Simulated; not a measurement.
PdAu (R-3m): the Drude term of Re ε in the infrared

Re ε of PdAu (R-3m) along x at low photon energies is read from one computed spectrum; the carriers' damping was typed as γ = 0.2 eV. x, y and z are the Cartesian axes of the input cell.

Symmetry: R-3m, No. 166, trigonal system. The conventional cell has a = 2.852 Å, b = 2.852 Å, c = 13.836 Å, α = 90.00°, β = 90.00°, γ = 120.00°. Around Au on site a lie 6 Pd at 2.83 Å and 6 Au at 2.85 Å. Around Pd on site b lie 6 Au at 2.83 Å and 6 Pd at 2.85 Å.

Method: PBE, independent particles, k-mesh 16×16×16 with interpolation inside its cells, Gaussian parameter 0.2 eV.

Launch of the response step: `dft run input.yaml --threads 2 --pin off --max-ram 5120MiB --backend cpu --events-out ev --progress --plain --runs-dir out`. The run took 22.5 min, on 2 threads of Arm Neoverse N1, on a shared host.

| photon energy E (eV) | wavelength (µm) | Re ε |
| --- | --- | --- |
| 0.25 | 4.96 | -309.5 |
| 0.30 | 4.13 | -239.3 |
| 0.35 | 3.54 | ? |
| 0.40 | 3.10 | -149.0 |
| 0.50 | 2.48 | -97.4 |
| 0.60 | 2.07 | -66.2 |
| 0.70 | 1.77 | -46.6 |

A Drude term over a constant background gives Re ε = ε_b − ωp²/(E² + γ²), linear in 1/(E² + γ²).

Working, on the rows shown:

| x = 1/(E² + γ²) (eV⁻²) | y = Re ε |
| --- | --- |
| 9.7561 | -309.5 |
| 7.69231 | -239.3 |
| 5 | -149 |
| 3.44828 | -97.4 |
| 2.5 | -66.2 |
| 1.88679 | -46.6 |

Means: x̄ = 5.0472, ȳ = -151.33. Σ(x − x̄)(y − ȳ) = -1612, Σ(x − x̄)² = 48.21. Slope = -1612 / 48.21 = -33.43; intercept = ȳ − slope · x̄ = 17.413. The line misses the rows shown by at most 0.93.

What does the fit predict for the withheld row, and how well does it do?

At x = 6.1538 the line gives y = -188.33. The run gave -187.6, so the interpolation is off by 0.73, 0.3 % of the range in the table.

Refitted with all rows, the slope is -33.42 and the intercept 17.444. These give ωp = √(−slope) = 5.78 eV, against 6.16 eV from the program's Fermi-surface sum, and an intercept of 17.4. Taking the program's Drude term off the rows leaves 61 at the lowest energy and 25 at the highest, so the background isn't constant: interband transitions lie in or near the window, and neither fitted number can be trusted. The values come from a sum over the points of one k-mesh and carry its error, which is largest for Fermi-surface quantities. Spin-orbit coupling is left out.
